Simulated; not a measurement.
# The substitutional impurity B_Si in SiO2 (P3_121) at charge −1

Aim: the structure, spin and electronic states of B_Si in SiO2 (P3_121) with charge −1. The model is a cell of 72 host atoms with 1 Si taken out and 1 B put in.

Main program and level: unnamed code; plane-wave PAW DFT, r2SCAN; relaxation and single points of a defect supercell at fixed charge in a uniform background.

**1. Starting point**

The cell holds 72 atoms: 23 Si, 48 O and 1 B. Cell: a = 9.842 Å, b = 9.842 Å, c = 10.833 Å, α = 90.0°, β = 90.0°, γ = 120.0°. It derives from SiO2 (space group P3_121). Nearest the centre at fractional (0.266, 0.266, 0.500): B10 at 0.00 Å, O9 at 1.61 Å, O14 at 1.61 Å, O16 at 1.62 Å, O4 at 1.62 Å, Si30 at 3.06 Å, Si38 at 3.06 Å, Si12 at 3.06 Å. The cell carries charge −1.

The host's dielectric constants go in as inputs: (2.49, 2.49, 2.52) for the electrons alone, (4.64, 4.64, 4.86) with the ions, computed on the host (DFPT, PBEsol, on the r2SCAN cell), and a cell off the functional's own equilibrium shifts the ionic part.

The cell's shortest repeat is 9.8 Å.

**2. Relaxing the atoms, r2SCAN**

Each atom starts 0.05 Å or so off its site in a random direction: a symmetric start keeps its symmetry, and would miss off-centre moves and Jahn–Teller distortions. Forces are taken at one point at (¼, ¼, ¼). The cell holds 1 electron more than the neutral one, with a uniform background that keeps it neutral on the whole.

Input file qm1.relax/input.yaml:

```yaml
crystal:
  lattice:
    - [9.84220413, 0.0, 0.0]
    - [-4.92110207, 8.52359881, 0.0]
    - [0.0, 0.0, 10.83306953]
  atoms:
    - { symbol: Si, position: [0.26551436, 0.26551436, 0.0] }
    - { symbol: Si, position: [0.0, 0.23448564, 0.33333333] }
    - { symbol: Si, position: [0.23448564, 0.0, 0.16666667] }
    - { symbol: O, position: [0.13451903, 0.2066065, 0.39229212] }
    - { symbol: O, position: [0.2933935, 0.42791253, 0.05895878] }
    - { symbol: O, position: [0.07208747, 0.36548097, 0.22562545] }
    - { symbol: O, position: [0.2066065, 0.13451903, 0.10770788] }
    - { symbol: O, position: [0.36548097, 0.07208747, 0.27437455] }
    - { symbol: O, position: [0.42791253, 0.2933935, 0.44104122] }
    - { symbol: B, position: [0.26551436, 0.26551436, 0.5] }
    - { symbol: Si, position: [0.0, 0.23448564, 0.83333333] }
    - { symbol: Si, position: [0.23448564, 0.0, 0.66666667] }
    - { symbol: O, position: [0.13451903, 0.2066065, 0.89229212] }
    - { symbol: O, position: [0.2933935, 0.42791253, 0.55895878] }
    - { symbol: O, position: [0.07208747, 0.36548097, 0.72562545] }
    - { symbol: O, position: [0.2066065, 0.13451903, 0.60770788] }
    - { symbol: O, position: [0.36548097, 0.07208747, 0.77437455] }
    - { symbol: O, position: [0.42791253, 0.2933935, 0.94104122] }
    - { symbol: Si, position: [0.26551436, 0.76551436, 0.0] }
    - { symbol: Si, position: [0.0, 0.73448564, 0.33333333] }
    - { symbol: Si, position: [0.23448564, 0.5, 0.16666667] }
    - { symbol: O, position: [0.13451903, 0.7066065, 0.39229212] }
    - { symbol: O, position: [0.2933935, 0.92791253, 0.05895878] }
    - { symbol: O, position: [0.07208747, 0.86548097, 0.22562545] }
    - { symbol: O, position: [0.2066065, 0.63451903, 0.10770788] }
    - { symbol: O, position: [0.36548097, 0.57208747, 0.27437455] }
    - { symbol: O, position: [0.42791253, 0.7933935, 0.44104122] }
    - { symbol: Si, position: [0.26551436, 0.76551436, 0.5] }
    - { symbol: Si, position: [0.0, 0.73448564, 0.83333333] }
    - { symbol: Si, position: [0.23448564, 0.5, 0.66666667] }
    - { symbol: O, position: [0.13451903, 0.7066065, 0.89229212] }
    - { symbol: O, position: [0.2933935, 0.92791253, 0.55895878] }
    - { symbol: O, position: [0.07208747, 0.86548097, 0.72562545] }
    - { symbol: O, position: [0.2066065, 0.63451903, 0.60770788] }
    - { symbol: O, position: [0.36548097, 0.57208747, 0.77437455] }
    - { symbol: O, position: [0.42791253, 0.7933935, 0.94104122] }
    - { symbol: Si, position: [0.76551436, 0.26551436, 0.0] }
    - { symbol: Si, position: [0.5, 0.23448564, 0.33333333] }
    - { symbol: Si, position: [0.73448564, 0.0, 0.16666667] }
    - { symbol: O, position: [0.63451903, 0.2066065, 0.39229212] }
    - { symbol: O, position: [0.7933935, 0.42791253, 0.05895878] }
    - { symbol: O, position: [0.57208747, 0.36548097, 0.22562545] }
    - { symbol: O, position: [0.7066065, 0.13451903, 0.10770788] }
    - { symbol: O, position: [0.86548097, 0.07208747, 0.27437455] }
    - { symbol: O, position: [0.92791253, 0.2933935, 0.44104122] }
    - { symbol: Si, position: [0.76551436, 0.26551436, 0.5] }
    - { symbol: Si, position: [0.5, 0.23448564, 0.83333333] }
    - { symbol: Si, position: [0.73448564, 0.0, 0.66666667] }
    - { symbol: O, position: [0.63451903, 0.2066065, 0.89229212] }
    - { symbol: O, position: [0.7933935, 0.42791253, 0.55895878] }
    - { symbol: O, position: [0.57208747, 0.36548097, 0.72562545] }
    - { symbol: O, position: [0.7066065, 0.13451903, 0.60770788] }
    - { symbol: O, position: [0.86548097, 0.07208747, 0.77437455] }
    - { symbol: O, position: [0.92791253, 0.2933935, 0.94104122] }
    - { symbol: Si, position: [0.76551436, 0.76551436, 0.0] }
    - { symbol: Si, position: [0.5, 0.73448564, 0.33333333] }
    - { symbol: Si, position: [0.73448564, 0.5, 0.16666667] }
    - { symbol: O, position: [0.63451903, 0.7066065, 0.39229212] }
    - { symbol: O, position: [0.7933935, 0.92791253, 0.05895878] }
    - { symbol: O, position: [0.57208747, 0.86548097, 0.22562545] }
    - { symbol: O, position: [0.7066065, 0.63451903, 0.10770788] }
    - { symbol: O, position: [0.86548097, 0.57208747, 0.27437455] }
    - { symbol: O, position: [0.92791253, 0.7933935, 0.44104122] }
    - { symbol: Si, position: [0.76551436, 0.76551436, 0.5] }
    - { symbol: Si, position: [0.5, 0.73448564, 0.83333333] }
    - { symbol: Si, position: [0.73448564, 0.5, 0.66666667] }
    - { symbol: O, position: [0.63451903, 0.7066065, 0.89229212] }
    - { symbol: O, position: [0.7933935, 0.92791253, 0.55895878] }
    - { symbol: O, position: [0.57208747, 0.86548097, 0.72562545] }
    - { symbol: O, position: [0.7066065, 0.63451903, 0.60770788] }
    - { symbol: O, position: [0.86548097, 0.57208747, 0.77437455] }
    - { symbol: O, position: [0.92791253, 0.7933935, 0.94104122] }
  host:
    repeats: [2, 2, 2]
    atoms:
      - { symbol: Si, position: [0.53102872, 0.53102872, 0.0] }
      - { symbol: Si, position: [0.0, 0.46897128, 0.66666667] }
      # ... 7 more atoms of the perfect host
total_charge: -1
basis:
  ecutwfc: 500
  xc_grid: 2
hamiltonian:
  xc: r2scan
  pseudopotentials: { kind: paw, paw: { folder: soft_1 } }
kpoints:
  mp_grid: { grid: [1, 1, 1], shift: [0.25, 0.25, 0.25] }
scf:
  occupations: { method: fixed }
  max_iter: 80
output:
  forces: true
  charged_corrections:
    epsilon: [2.49, 2.49, 2.52]
    static_epsilon: [4.64, 4.64, 4.86]
    defect_position: [0.265514, 0.265514, 0.5]
relax:
  f_tol: 0.02
  max_steps: 80
  random_displacement: { amplitude: 0.05, seed: 954 }
checkpoint:
  write: "../qm1.relax.run"
  compress: false
  write_wavefunctions: true
  write_every: 100000
```

On the command line:

```bash
> dft run input.yaml --threads 8 --pin off --max-ram 22609MiB --backend cpu --events-out ev --progress --plain --runs-dir out
```

Numbers of over 12 decimals in the logs are rounded to 6 here.

The log of the run:

```text
[... repeated set-up lines and file paths are left out, and long positions are rounded to six places ...]
Engine: dft, aarch64-unknown-linux-gnu
Pseudopotentials: kind: paw
Pseudopotential: Si, paw, valence charge 4, recommended cutoff 500 eV (meta_gga), soft_1/Si.paw
Pseudopotential: O, paw, valence charge 6, recommended cutoff 500 eV (meta_gga), soft_1/O.paw
Pseudopotential: B, paw, valence charge 3, recommended cutoff 500 eV (meta_gga), soft_1/B.paw
Functional definition: r2SCAN
  parameter k0 = 0.174
  parameter k1 = 0.065
  parameter a1 = 4.9479
  exchange = r2scan_x(k0 = k0, k1 = k1, a1 = a1)
  correlation = r2scan_c
Crystal: 72 atoms, lattice volume = 908.797 Å³
Basis set: ecut = 500 eV, 23025 PW (Γ), exchange–correlation on 144×144×160 points (8 copies of the dense FFT grid, shifted against one another)
Bands: 264, of which v1, the nominal top of the filled ones, is band 192 counted from 1 (191 counted from 0)
Symmetry: 1 space group operations
k-points: 1
Non-local potential: Si, projectors of the file, l = 0: 2, l = 1: 2, l = 2: 1
Non-local potential: O, projectors of the file, l = 0: 2, l = 1: 2, l = 2: 1
Non-local potential: B, projectors of the file, l = 0: 2, l = 1: 2, l = 2: 1
PAW form: soft (Blöchl's): semilocal exchange-correlation on the pseudo side does not see the compensation charge
PAW frozen core: Si, regenerated for the run's functional (the file was generated under x = pbe(κ = 0.804, μ = 0.219515), c = pbe(β = 0.066725))
PAW frozen core: O, regenerated for the run's functional (the file was generated under x = pbe(κ = 0.804, μ = 0.219515), c = pbe(β = 0.066725))
PAW frozen core: B, regenerated for the run's functional (the file was generated under x = pbe(κ = 0.804, μ = 0.219515), c = pbe(β = 0.066725))
PAW one-centre angular grid: Si, 302 points (default); XC on 160 Gauss nodes
PAW one-centre angular grid: O, 302 points (default); XC on 160 Gauss nodes
PAW one-centre angular grid: B, 302 points (default); XC on 223 of its mesh's 2233 points in the sphere
Initial density: superposition of atomic densities (chi_scale 0.1, normalization cell, long waves kept (reshape's long-wave potential 0.11 eV rms))
Initial wavefunctions: pseudopotential atomic-orbital guess
Functional: x = r2scan, c = r2scan; τ floored in thin density (d = 2e-4 eV/Å³)
SCF iter   1: F=—  HF=-42253.575972 eV  |F-HF|=—  |Δ(HF+E_count)|=         —  Δρ=1.25e-1  dr2=1.31e2  dr2_τ=1.57e1  ethr=3.10e-3  ⟨swp⟩=5.0  Hψ=859  notcnv=0  defer=70
preconditioner: auto → Resta (q_TF=auto, 2.363 Å⁻¹)  ε∞=2.6  [insulator: Δε(μ)=7.264 eV  Ē_g=19.128 eV  n_scr=212 (ndim 8)  ℏωp=24.1 eV  f_vac=0.005  ε∞_Penn≈2.6]
SCF iter   2: F=—  HF=-42224.618492 eV  |F-HF|=—  |Δ(HF+E_count)|=    2.90e1  Δρ=4.36e-2  dr2=8.38e0  dr2_τ=2.72e0  ethr=3.10e-3  ⟨swp⟩=3.0  Hψ=616  notcnv=0  defer=68
SCF iter   3: F=—  HF=-42227.497711 eV  |F-HF|=—  |Δ(HF+E_count)|=    2.88e0  Δρ=2.14e-2  dr2=2.24e0  dr2_τ=1.63e-1  ethr=2.18e-3  ⟨swp⟩=2.0  Hψ=200  notcnv=0  defer=69
SCF iter   4: F=—  HF=-42227.995938 eV  |F-HF|=—  |Δ(HF+E_count)|=   4.98e-1  Δρ=2.57e-3  dr2=4.02e-2  dr2_τ=5.92e-3  ethr=5.84e-4  ⟨swp⟩=4.0  Hψ=469  notcnv=0  defer=70
SCF iter   5: F=—  HF=-42228.000352 eV  |F-HF|=—  |Δ(HF+E_count)|=   4.41e-3  Δρ=1.11e-3  dr2=7.45e-3  dr2_τ=1.12e-3  ethr=1.05e-5  ⟨swp⟩=3.0  Hψ=389  notcnv=0  defer=70
SCF iter   6: F=—  HF=-42228.002872 eV  |F-HF|=—  |Δ(HF+E_count)|=   2.52e-3  Δρ=3.79e-4  dr2=9.93e-4  dr2_τ=7.71e-5  ethr=1.94e-6  ⟨swp⟩=2.0  Hψ=419  notcnv=0  defer=70
SCF iter   7: F=—  HF=-42228.003324 eV  |F-HF|=—  |Δ(HF+E_count)|=   4.52e-4  Δρ=1.37e-4  dr2=1.37e-4  dr2_τ=1.18e-5  ethr=2.59e-7  ⟨swp⟩=2.0  Hψ=344  notcnv=0  defer=70
SCF iter   8: F=—  HF=-42228.003344 eV  |F-HF|=—  |Δ(HF+E_count)|=   1.96e-5  Δρ=3.43e-5  dr2=1.04e-5  dr2_τ=7.05e-7  ethr=3.58e-8  ⟨swp⟩=3.0  Hψ=346  notcnv=0  defer=70
SCF iter   9: F=-42228.003346 eV  HF=-42228.003347 eV  |F-HF|=6.05e-7  |Δ(HF+E_count)|=   3.03e-6  Δρ=1.24e-5  dr2=1.06e-6  dr2_τ=1.34e-7  ethr=2.60e-9  ⟨swp⟩=4.0  Hψ=796  notcnv=0
SCF 1 converged in 9 iterations: F = -42228.003346 eV  dr2 = 1.06e-6
  greatest PAW one-centre occupation: 0.874 electrons in one spin orbital (limit 2), on the O atom at site 62 (counted from 0), in its partial waves of l = 0
relax step   1: F+E_penalty+E_count = -42228.00334628 eV  Δ(F+E_penalty+E_count) = +0.000e0 eV  max|allowed force component| = 4.833e0 eV/Å  Δτ_max = 0.0000 Å  (9 SCF iters, dr2 threshold 1.00e-5 eV, accepted)
[... the SCF cycles and remarks between the steps are left out from here to the last step ...]
relax step   2: F+E_penalty+E_count = -42230.80909072 eV  Δ(F+E_penalty+E_count) = -2.806e0 eV  max|allowed force component| = 3.085e0 eV/Å  Δτ_max = 0.1073 Å  (6 SCF iters, dr2 threshold 1.00e-4 eV, accepted)
relax step   3: F+E_penalty+E_count = -42232.38204617 eV  Δ(F+E_penalty+E_count) = -1.573e0 eV  max|allowed force component| = 4.481e-1 eV/Å  Δτ_max = 0.2000 Å  (6 SCF iters, dr2 threshold 1.00e-4 eV, accepted)
relax step   4: F+E_penalty+E_count = -42232.49903872 eV  Δ(F+E_penalty+E_count) = -1.170e-1 eV  max|allowed force component| = 5.048e-1 eV/Å  Δτ_max = 0.1801 Å  (7 SCF iters, dr2 threshold 1.25e-5 eV, accepted)
relax step   5: F+E_penalty+E_count = -42232.53148707 eV  Δ(F+E_penalty+E_count) = -3.245e-2 eV  max|allowed force component| = 5.666e-2 eV/Å  Δτ_max = 0.0622 Å  (7 SCF iters, dr2 threshold 1.59e-5 eV, accepted)
SCF iter   1: F=—  HF=-42232.530357 eV  |F-HF|=—  |Δ(HF+E_count)|=         —  Δρ=8.42e-4  dr2=4.34e-3  dr2_τ=5.55e-2  ethr=1.16e-5  ⟨swp⟩=5.0  Hψ=529  notcnv=0  defer=70
SCF iter   2: F=—  HF=-42232.532178 eV  |F-HF|=—  |Δ(HF+E_count)|=   1.82e-3  Δρ=5.09e-4  dr2=1.69e-3  dr2_τ=7.48e-5  ethr=1.13e-6  ⟨swp⟩=2.0  Hψ=451  notcnv=0  defer=70
SCF iter   3: F=—  HF=-42232.531953 eV  |F-HF|=—  |Δ(HF+E_count)|=   2.25e-4  Δρ=1.89e-4  dr2=2.04e-4  dr2_τ=3.71e-5  ethr=4.39e-7  ⟨swp⟩=2.0  Hψ=362  notcnv=0  defer=70
SCF iter   4: F=—  HF=-42232.531941 eV  |F-HF|=—  |Δ(HF+E_count)|=   1.22e-5  Δρ=7.73e-5  dr2=2.76e-5  dr2_τ=2.95e-6  ethr=5.30e-8  ⟨swp⟩=2.0  Hψ=343  notcnv=0  defer=69
SCF iter   5: F=—  HF=-42232.532692 eV  |F-HF|=—  |Δ(HF+E_count)|=   7.51e-4  Δρ=3.61e-5  dr2=9.20e-6  dr2_τ=1.44e-6  ethr=7.20e-9  ⟨swp⟩=2.0  Hψ=374  notcnv=0  defer=69
SCF iter   6: F=—  HF=-42232.532690 eV  |F-HF|=—  |Δ(HF+E_count)|=   1.50e-6  Δρ=1.16e-5  dr2=8.87e-7  dr2_τ=3.94e-8  ethr=2.39e-9  ⟨swp⟩=2.0  Hψ=343  notcnv=0  defer=68
SCF iter   7: F=-42232.532690 eV  HF=-42232.532690 eV  |F-HF|=2.24e-8  |Δ(HF+E_count)|=   2.55e-7  Δρ=2.43e-6  dr2=4.11e-8  dr2_τ=3.89e-9  ethr=2.60e-11  ⟨swp⟩=3.0  Hψ=997  notcnv=0
SCF 6 converged in 7 iterations: F = -42232.532690 eV  dr2 = 4.11e-8
relax step   6: F+E_penalty+E_count = -42232.53269007 eV  Δ(F+E_penalty+E_count) = -1.203e-3 eV  max|allowed force component| = 1.796e-2 eV/Å  Δτ_max = 0.0127 Å  (7 SCF iters, accepted)
NSCF: frozen V_eff on 1 k-points
the band table was solved once a step of the walk had ended and its energy, with any forces and stress, was formed, with the checks that follow a solve (1460 applications of the Hamiltonian). They found nothing against the state; [...]
iter 1 solved again at ethr=1.07e-11 eV; its pass at ethr=3.10e-3 eV (dr2=4.09e-8 eV) is discarded
SCF iter   1: F=—  HF=-42232.532690 eV  |F-HF|=—  |Δ(HF+E_count)|=         —  Δρ=2.43e-6  dr2=4.10e-8  dr2_τ=3.88e-9  ethr=1.07e-11  ⟨swp⟩=1.0  Hψ=734  notcnv=0
SCF iter   2: F=-42232.532690 eV  HF=-42232.532690 eV  |F-HF|=3.64e-11  |Δ(HF+E_count)|=   8.11e-9  Δρ=7.31e-7  dr2=5.56e-9  dr2_τ=6.16e-10  ethr=1.07e-11  ⟨swp⟩=4.0  Hψ=757  notcnv=0
SCF 7 converged in 2 iterations: F = -42232.532690 eV  dr2 = 5.56e-9
NSCF: frozen V_eff on 1 k-points
the band table was solved once a step of the walk had ended and its energy, with any forces and stress, was formed, with the checks that follow a solve (923 applications of the Hamiltonian). They found nothing against the state; [...]
SCF converged after 2 iterations
Free energy (F): -42232.532690 eV
Harris-Foulkes:  -42232.532690 eV  (|F-HF|=3.64e-11)
Internal energy: -42232.532690 eV  (E = F + TS)
E sigma→0 (E₀):  -42232.532690 eV
Fermi energy:    2.830979 eV
--- Per-component energies (eV) ---
  E_band       = -1969.140054
  E_kinetic    = 9411.536519
  E_local      = -23625.061213  (includes V_loc(G=0)·N_el)
  E_nonlocal   = 2980.353557
  E_hartree    = 8684.216370
  E_xc         = -4705.905841
  E_vxc        = -6221.127866  (∫ρ·V_xc dr)
  E_paw        = -19966.820749  (= ΣΔE_a)
  E_vpaw       = -2272.891917  (= ΣTr[D̂ρ^β])
  E_aug_tail   = 0.013526  (compensation charges beyond the density's cutoff)
  E_vtau       = 389.604394  (kinetic-family band-sum trace: ∫τ·v_τ [+ j·A + Jᵃ·Aᵃ] dr)
  E_ewald      = -15007.555282
  E_core_change = -3.309578  (= ΣΔE_core)
  E_smearing   = -0.000000  (= −TS)
  E_closure    = -0.000000  (closes the sum)
  E_deformation_potential = -11.723310  (in the stress; not in F)
  Σ components = -42232.532690   (vs F -42232.532690, Δ=0.00e0)
--- Forces (eV/Å), atoms counted from 1 ---
  atom   1  Si     0.00188649     0.00145144     0.00098236
  atom   2  Si    -0.00723765    -0.00353358    -0.00555610
  [... 1 atom left out ...]
  atom   4  O     -0.00141210     0.00373925     0.00122133
  [... 4 atoms left out ...]
  atom   9  O     -0.00010746    -0.00601872     0.00045239
  atom  10  B     -0.00055121     0.00077301     0.00202770
  [... 1 atom left out ...]
  atom  12  Si     0.00489645    -0.01297590     0.01074037
  [... 1 atom left out ...]
  atom  14  O     -0.00370637    -0.00149801    -0.00590975
  [... 1 atom left out ...]
  atom  16  O      0.00088798     0.00538783    -0.00632963
  [... 13 atoms left out ...]
  atom  30  Si     0.00453599     0.00264303     0.01703062
  [... 1 atom left out ...]
  atom  32  O     -0.00308034     0.00129701    -0.00000441
  [... 5 atoms left out ...]
  atom  38  Si     0.00001585     0.00452936    -0.01640849
  [... 34 atoms left out ...]
  max |Σ_I F_I| component: 6.41e-4 eV/Å
--- Charged-cell corrections in eV (Makov–Payne, q = -1.000 e, ε = [4.640, 4.640, 4.860]) ---
  F (periodic)     = -42232.532690  (uncorrected; the corrections below are reported, never added to it)
  E_corr1          = +0.447975  (monopole, q²α_M/2ε̄L, of the cell on which ε is isotropic)
  F Makov-Payne    = -42232.084716  (F + E_corr1; no measured alignment; for a localised charge, not one spread in a band: unchecked)
  no potential alignment in this run, which stands beside a crystal: run the host's input off dft write-host-input, and read the two finished runs by dft place-levels (neither reads a slab, a wire or a sheet, whose cell leaves a vacuum)
--- Band table (eV) ---
  k-point 0: bands = ["-18.3701", "-18.2192", "-18.1951", "-18.1454", [... 256 left out ...] "14.8404", "14.8901", "14.9431", "15.0230"]
--- Relaxed structure (6 steps of the walk, 6 accepted, 0 SCFs on fresh bases) ---
  F+E_penalty+E_count = -42232.53269007 eV   max|allowed force component| = 1.796e-2 eV/Å
  atoms:
    - { symbol: Si, position: [0.261096, 0.261443, -0.000741] }
    - { symbol: Si, position: [0.010804, 0.233650, 0.341046] }
    [... 1 atom left out ...]
    - { symbol: O, position: [0.142890, 0.207720, 0.400524] }
    [... 4 atoms left out ...]
    - { symbol: O, position: [0.411372, 0.288147, 0.448165] }
    - { symbol: B, position: [0.261974, 0.262338, 0.499344] }
    [... 1 atom left out ...]
    - { symbol: Si, position: [0.233274, 0.011118, 0.657457] }
    [... 1 atom left out ...]
    - { symbol: O, position: [0.287776, 0.411664, 0.550669] }
    [... 1 atom left out ...]
    - { symbol: O, position: [0.207164, 0.143103, 0.598054] }
    [... 13 atoms left out ...]
    - { symbol: Si, position: [0.237785, 0.488321, 0.656735] }
    [... 1 atom left out ...]
    - { symbol: O, position: [0.286406, 0.922718, 0.558046] }
    [... 5 atoms left out ...]
    - { symbol: Si, position: [0.487876, 0.238181, 0.341947] }
    [... 34 atoms left out ...]
```

Elapsed: 73 s, on 8 threads of Arm Neoverse V2, shared host; peak memory 2.2 GiB; 8.9 min of CPU time.

The steps of the relaxation:

```tsv
step	energy less that of the first step (eV)	largest force component (eV/Å)
1	0.0000	4.8327
2	-2.8057	3.0848
3	-4.3787	0.4481
4	-4.4957	0.5048
5	-4.5281	0.0567
6	-4.5293	0.0180
```

The atoms that moved most (Å, from the sites as typed, ahead of the random displacement, the mean shift of all atoms taken out):

```tsv
atom	dx	dy	dz	length
Si38	-0.134	0.031	0.101	0.171
Si30	0.093	-0.100	-0.100	0.169
O9	-0.134	-0.045	0.085	0.165
O14	0.028	-0.139	-0.082	0.164
Si12	-0.064	0.095	-0.092	0.147
Si2	0.114	-0.007	0.091	0.146
O4	0.080	0.009	0.097	0.126
O16	-0.034	0.073	-0.097	0.126
```

The largest force component ends at 0.0180 eV/Å, within the tolerance of 0.02 eV/Å. The energy fell by 4.53 eV, counted from the randomly displaced start.

Neighbours of B10 at the end:

```tsv
atom	distance (Å)
O14	1.470
O9	1.470
O16	1.476
O4	1.476
Si12	2.903
Si2	2.904
Si38	2.904
Si30	2.905
```

(Continued in part 2 of 2.)

[Logs are printed without paths, hosts, clocks, repeated set-up lines and the standing remarks that a program may print on its own settings, such as how far it seeks lower states.]

[Hosts, paths, dates, database ids (printed as entryN), source tags and the programs' standing remarks are cut or masked in the printed files.]

[A defect's name tells the site on which it was built; relaxed atoms can leave that site.]

[For some hosts the program warned that the k-mesh of the response run may be too coarse for force constants and the static dielectric constant; such warnings are not shown here.]
